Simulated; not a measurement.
# Simulated XPS, UPS and emission spectra of Gd5Br8, part 4 of 5

What would valence photoemission of Gd5Br8 look like, and what sets its shape? Spin–orbit coupling is left out of the bands throughout.

DFT, PBE, plane-wave PAW, default files, scalar-relativistic (the session's first sound run).

So far, magnetization (μB): step 2 (the base run, PBE) 37.5; step 3 (with a Hubbard U, PBE+U) 39.5.

In doubt: warnings of the run leave room for a lower electronic state, so energies may not be the lowest and differences between runs may mislead.

**4. Antiparallel moments**

Level of this step: DFT, PBE+U, plane-wave PAW, default files, scalar-relativistic.

The spectrum can hang on the magnetic order, so an antiparallel start is tried.

The input, input.yaml:

```yaml
crystal:
  lattice:
    - [9.9548550362, -1.942, 0.0]
    - [9.9548550362, 1.942, 0.0]
    - [-8.6673510018, 0.0, 10.4192531216]
  atoms:
    - { symbol: Gd, position: [0.84, 0.84, 0.3254], spin: 7.0 }
    - { symbol: Gd, position: [0.16, 0.16, 0.6746], spin: -7.0 }
    - { symbol: Gd, position: [0.0, 0.0, 0.0], spin: 7.0 }
    - { symbol: Gd, position: [0.5148, 0.5148, 0.3907], spin: -7.0 }
    - { symbol: Gd, position: [0.4852, 0.4852, 0.6093], spin: 7.0 }
    - { symbol: Br, position: [0.294, 0.294, 0.4278] }
    - { symbol: Br, position: [0.706, 0.706, 0.5722] }
    - { symbol: Br, position: [0.3324, 0.3324, 0.1612] }
    - { symbol: Br, position: [0.6676, 0.6676, 0.8388] }
    - { symbol: Br, position: [0.6371, 0.6371, 0.0984] }
    - { symbol: Br, position: [0.3629, 0.3629, 0.9016] }
    - { symbol: Br, position: [0.9605, 0.9605, 0.756] }
    - { symbol: Br, position: [0.0395, 0.0395, 0.244] }
magnetization:
  spin_polarized: true
kpoints:
  mp_grid: { grid: [6, 6, 2] }
  band_path:
    path:
      - [[0.0, 0.0, 0.0], [-0.266098, 0.266098, 0.0]]
      - [[-0.733902, -0.266098, 0.0], [-0.5, -0.5, 0.0], [0.0, 0.0, 0.0], [-0.5, -0.5, 0.5], [-0.749026, -0.250974, 0.5]]
      - [[-0.250974, 0.250974, 0.5], [0.0, 0.0, 0.5], [0.0, 0.0, 0.0]]
      - [[-0.5, 0.0, 0.5], [0.0, 0.0, 0.0], [-0.5, 0.0, 0.0]]
    npoints: 6
scf:
  occupations: { method: fermi_dirac, width: 0.02 }
  n_extra_bands: 30
hamiltonian:
  xc: pbe
  pseudopotentials: { kind: paw }
  hubbard: [{ species: Gd, l: f, u_eff: 6 }]
output:
  forces: true
  stress: true
  dos:
    projected: true
    de: 0.05
    e_range: [-30, 12]
    nscf_kmesh: { grid: [10, 10, 4] }
  fatbands: true
```

On the command line:

```bash
> dft run input.yaml --threads 4 --pin off --max-ram 12288MiB --backend cpu --events-out ev --progress --plain --runs-dir out
```

Numbers of over 12 decimals in the logs are rounded to 6 here.

Output:

```text
[...]
Crystal: 13 atoms, lattice volume = 402.857 Å³
Basis set: ecut = 420 eV, 7901 PW (Γ), FFT grids on a1−a2, a2, a1+a3, exchange–correlation on 54×144×144 points (8 copies of the dense FFT grid, shifted against one another)
Bands: 107, of which v1, the nominal top of the filled ones, is band 73 counted from 1 (72 counted from 0)
Symmetry: 2 space group operations
[...]
k-points: 26 of 72 (time reversal used)
[...]
SCF iter   1: F=—  HF=-69030.270134 eV  |F-HF|=—  |Δ(HF+E_count)|=         —  Δρ=9.92e-2 (↑9.92e-2 ↓9.84e-2)  dr2=1.54e3  dr2_m=2.17e0  M=7.317 μB ∫|m|=37.243 μB  β_m=0.30  ethr=3.10e-3  ⟨swp⟩=7.2  Hψ=25911  notcnv=0  defer=51
[...]
SCF iter  14: F=—  HF=-68945.393467 eV  |F-HF|=—  |Δ(HF+E_count)|=   3.64e-5  Δρ=6.06e-5 (↑6.06e-5 ↓5.78e-5)  dr2=2.55e-4  dr2_m=2.60e-6  M=7.552 μB ∫|m|=38.511 μB  β_m=0.87  ethr=3.73e-7  ⟨swp⟩=2.1  Hψ=10542  notcnv=0
Bands: 103, of which v1, the nominal top of the filled ones, is band 73 counted from 1 (72 counted from 0)
[...]
SCF iter  13: F=-68945.393506 eV  HF=-68945.393506 eV  |F-HF|=1.92e-8  |Δ(HF+E_count)|=   1.15e-8  Δρ=9.21e-7 (↑8.81e-7 ↓9.21e-7)  dr2=3.91e-8  dr2_m=1.52e-9  M=7.554 μB ∫|m|=38.511 μB  ethr=6.85e-11  ⟨swp⟩=4.0  Hψ=22527  notcnv=0
SCF 1 converged in 13 iterations: F = -68945.393506 eV  dr2 = 3.91e-8
[...]
WARN: an SCF from ferromagnetic starting moments (7.00, 7.00, 7.00, 7.00, 7.00, 0.00, 0.00, 0.00, 0.00, 0.00, 0.00, 0.00, 0.00 Bohr magnetons, atom by atom) was not made, by what the run has read of turns of its moments that order reads lower: the deck asks for what bars it, or types moments that do (magnetization.spin_polarized, in the input reference, names some of the keys), or the run goes by scf.lower_state_search: light, the default, which as a rule tries one only behind a close that has lost an order of both signs, or on which an open d or half-filled 4f shell of a PAW file has lost a moment that was set nearer to Hund's than to what is left; [rest of the remark cut]
[...]
SCF converged after 27 iterations (14 of them in the search for the orbital order of the open f shells)
Magnetization: 7.5541 μB (76.7771 up, 69.2229 down)
Absolute magnetization: 38.5089 μB (∫|ρ↑−ρ↓|, with the PAW one-centre terms)
[...]
Per-site moments (μB) at R_I (Å): [(7.213172, 1.178473), (-7.198690, 1.178473), (7.192896, 1.183230), (-7.272662, 1.196628), (7.282055, 1.196628), (-0.014161, 1.178473), (0.013765, 1.178473), (-0.000995529, 1.189545), (0.00113638, 1.189545), (-0.011682, 1.191598), (-0.0057367, 1.191598), (-0.018092, 1.183230), (-0.00434813, 1.183230)]
Free energy (F): -68945.393506 eV
[...]
Internal energy: -68945.385504 eV  (E = F + TS)
E sigma→0 (E₀):  -68945.389505 eV
Entropy (-TS):   -0.008001 eV (-0.615 meV/atom)
Fermi energy:    8.395003 eV
[...]
--- Forces (eV/Å), atoms counted from 1 ---
  atom   1  Gd    -0.17480182    -0.00000000     0.07449622
  atom   2  Gd     0.14461812     0.00000000    -0.11312342
  atom   3  Gd     0.02434149     0.00000000    -0.01089604
  atom   4  Gd     0.77064520     0.00000000    -0.17814854
  atom   5  Gd    -0.75839814    -0.00000000     0.21479462
  atom   6  Br    -0.43739624     0.00000000     0.09105355
  atom   7  Br     0.43697182    -0.00000000    -0.09349785
  atom   8  Br     0.10403140    -0.00000000    -0.32362799
  atom   9  Br    -0.09814788     0.00000000     0.32630342
  atom  10  Br     0.02949803     0.00000000     0.02861440
  atom  11  Br    -0.04347179    -0.00000000    -0.01604102
  atom  12  Br     0.01965633    -0.00000000     0.02425042
  atom  13  Br    -0.01741054     0.00000000    -0.02405127
  max |Σ_I F_I| component: 1.36e-4 eV/Å
--- Stress (GPa, compression-positive) ---
        3.039478      -0.000000      -0.450080
       -0.000000       1.238887       0.000000
       -0.450079       0.000000       1.691078
  P = ⅓ Tr σ = 1.9898 GPa (19.898 kbar)
--- Band table (eV; the first three rows and the last of 52) ---
  k-point 0 ↑: bands = [... 69 lower, 4.8461, 4.9506, 4.9737, 5.0061, 6.4361, 7.6135, 7.7769, 8.2018, ... 26 higher]
  k-point 1 ↑: bands = [... 69 lower, 4.8153, 4.8386, 4.8637, 4.9029, 6.6837, 7.5750, 7.6907, 8.1658, ... 26 higher]
  k-point 2 ↑: bands = [... 69 lower, 4.4433, 4.7527, 4.8525, 4.9187, 6.7230, 7.8791, 8.2473, 8.3291, ... 26 higher]
  k-point 25 ↓: bands = [... 69 lower, 8.4114, 8.7901, 9.2658, 9.2933, 9.8567, 9.8623, 9.8980, 10.0218, ... 26 higher]
Occupation matrices written to <dir>
```

It took 4.6 min on 4 threads of AMD EPYC 9R45, shared host; peak memory 6.6 GiB; 18 min of CPU time.

Numbers from this step:

```
free energy                                    : -68945.3935 eV
energy at zero smearing                        : -68945.3895 eV
smearing term TS                               : 0.008001 eV
Fermi energy                                   : 8.395 eV
magnetization                                  : 7.554 μB
absolute magnetization                         : 38.51 μB
symmetry operations                            : 2
pressure                                       : 1.990 GPa
share of occupied states in no projected shell : 0.0029 of the occupied states in the window
DOS at the Fermi level                         : 7.028 states/eV/cell
```

The electronic bands at the labelled points (eV, zero at the Fermi level; # counts the bands kept):

```csv
point,up #48,up #49,up #50,up #51,down #40,down #41,down #42,down #43
Γ,-0.63,-0.21,0.10,0.70,-0.76,-0.21,0.11,0.53
halfway,-0.10,0.14,0.34,0.58,-0.48,-0.09,0.15,0.40
C,-0.57,-0.10,0.25,0.51,-0.76,-0.54,-0.09,0.41
jump to C2,-0.57,-0.10,0.25,0.51,-0.76,-0.54,-0.09,0.41
halfway,-0.12,0.15,0.27,0.45,-0.51,-0.10,0.17,0.40
Y2,-0.68,-0.26,-0.01,0.75,-0.76,-0.25,0.00,0.51
halfway,-0.70,-0.24,0.05,0.73,-0.76,-0.23,0.04,0.41
Γ,-0.63,-0.21,0.10,0.70,-0.76,-0.21,0.11,0.53
halfway,-0.67,-0.27,0.04,0.73,-0.77,-0.26,0.06,0.45
M2,-0.73,-0.32,-0.01,0.75,-0.78,-0.30,0.00,0.38
halfway,-0.14,0.10,0.23,0.45,-0.50,-0.11,0.15,0.33
D,-0.57,-0.17,0.30,0.49,-0.78,-0.54,-0.12,0.38
jump to D2,-0.57,-0.17,0.30,0.49,-0.78,-0.54,-0.12,0.38
halfway,-0.16,0.13,0.33,0.46,-0.52,-0.12,0.16,0.42
A,-0.72,-0.24,0.02,0.74,-0.80,-0.20,0.00,0.43
halfway,-0.67,-0.22,0.05,0.72,-0.78,-0.20,0.06,0.47
Γ,-0.63,-0.21,0.10,0.70,-0.76,-0.21,0.11,0.53
jump to L2,-0.53,-0.20,0.27,0.45,-0.77,-0.52,-0.13,0.37
halfway,-0.11,0.15,0.31,0.48,-0.48,-0.09,0.18,0.38
Γ,-0.63,-0.21,0.10,0.70,-0.76,-0.21,0.11,0.53
halfway,-0.10,0.16,0.32,0.48,-0.48,-0.09,0.18,0.40
V2,-0.60,-0.12,0.35,0.46,-0.78,-0.56,-0.10,0.41
```

Of the projections kept (Gd s, Gd d, Gd f, Br s, Br p, not projected), the largest for each band there; the rest of the weight can lie on other orbitals:

```csv
point,up #48,up #49,up #50,up #51,down #40,down #41,down #42,down #43
Γ,Gd d 0.83,Gd d 0.75,Gd d 0.77,Gd d 0.81,Gd d 0.84,Gd d 0.75,Gd d 0.77,Gd d 0.87
C,Gd d 0.92,Gd d 0.74,Gd d 0.85,Gd d 0.81,Gd d 0.84,Gd d 0.91,Gd d 0.73,Gd d 0.84
C2,Gd d 0.92,Gd d 0.74,Gd d 0.85,Gd d 0.81,Gd d 0.84,Gd d 0.91,Gd d 0.73,Gd d 0.84
Y2,Gd d 0.85,Gd d 0.72,Gd d 0.75,Gd d 0.83,Gd d 0.83,Gd d 0.72,Gd d 0.74,Gd d 0.87
Γ,Gd d 0.83,Gd d 0.75,Gd d 0.77,Gd d 0.81,Gd d 0.84,Gd d 0.75,Gd d 0.77,Gd d 0.87
M2,Gd d 0.86,Gd d 0.74,Gd d 0.78,Gd d 0.81,Gd d 0.82,Gd d 0.73,Gd d 0.78,Gd d 0.84
```

The DOS has structure finer than the step of the table below, so its rows give means over 1 eV, whole bins alone (the curve runs from -26.0 to 2.42 eV). Peaks (eV: height): total -9.7: 55.0, -8.9: 123, -8.6: 135, 1.6: 45.6; Br 4p -5.2: 17.9, -4.4: 23.9, -3.7: 18.9; Gd 4f -9.7: 54.8, -8.9: 122, -8.6: 135, 1.6: 37.1; Gd 5d -0.6: 7.75, 0.8: 9.40, 1.4: 8.31, 2.2: 12.2; Gd 6s -16.5: 1.59, -5.8: 1.44, -1.8: 1.19, 2.2: 0.953.

* holds the states left over by the projection beside any projected weight of its own. The DOS by E, zero at the Fermi level; means over each step; 7 of 8 lines; values in states/eV/cell:

```csv
E (eV),total,Br 4p,Gd 4f,Gd 5d,Gd 6s,Gd 6p*,Br 4s
-25,0.133,0.00160,0,1.7e-4,1.7e-4,0,0.00110
-24,7.89,0.0708,3.0e-4,0.0316,0.0193,0,0.0455
-23,6.97,0.0311,4.2e-4,0.0377,0.0197,0,0.0159
-22,3.18,0.0430,0,0.00739,0.00566,0,0.0422
-21,11.8,0.0996,0.00102,0.0839,0.0515,0,0.109
-20,0,0,0,0,0,0,0
-19,0,0,0,0,0,0,0
-18,0,0,0,0,0,0,0
-17,2.03,0.00318,0.00131,0.112,0.263,0.0228,1.63
-16,14.0,0.0180,0.0211,0.953,0.421,0.270,12.3
-15,0,0,0,0,0,0,0
-14,0,0,0,0,0,0,0
-13,0,0,0,0,0,0,0
-12,0,0,0,0,0,0,0
-11,0,0,0,0,0,0,0
-10,6.81,0.0125,6.79,9.2e-4,6.9e-4,0.00132,0.00437
-9,26.2,0.0509,26.1,0.00647,0.00290,0.00579,0.00988
-8,1.98,0.00308,1.98,5.1e-4,1.6e-4,4.1e-4,5.4e-4
-7,0,0,0,0,0,0,0
-6,8.82,6.95,0.0152,0.995,0.710,0.0686,0.0781
-5,18.9,15.9,0.0535,2.19,0.382,0.207,0.150
-4,19.7,18.0,0.0850,1.22,0.0910,0.193,0.0608
-3,0.635,0.610,0.00278,0.0168,0.00141,0.00363,8.8e-4
-2,0.947,0.139,0.00246,0.398,0.336,0.0469,0.0236
-1,3.26,0.259,0.0109,2.54,0.307,0.125,0.0215
0,5.76,0.476,0.0553,4.72,0.266,0.214,0.0259
1,7.77,0.483,0.467,6.23,0.207,0.334,0.0534
```

The two runs compared:

```
                               quantity  this run  base run  difference
DOS at the Fermi level (states/eV/cell)    7.0278    15.360       -8.33
```

(Part 4 of 5 ends here.)

[Logs are printed without paths, hosts, clocks, repeated set-up lines and the standing remarks that a program may print on its own settings, such as how far it seeks lower states.]

[Hosts, paths, dates, database ids (printed as entryN), source tags and the programs' standing remarks are cut or masked in the printed files.]

[Maps of the electrostatic potential energy from the program leave out the sawtooth potential of an applied field or a dipole correction, so their vacuum need not be flat; work functions include it.]

[Peak lists hold at most the 14 tallest peaks of each spectrum; further lines can be left out.]
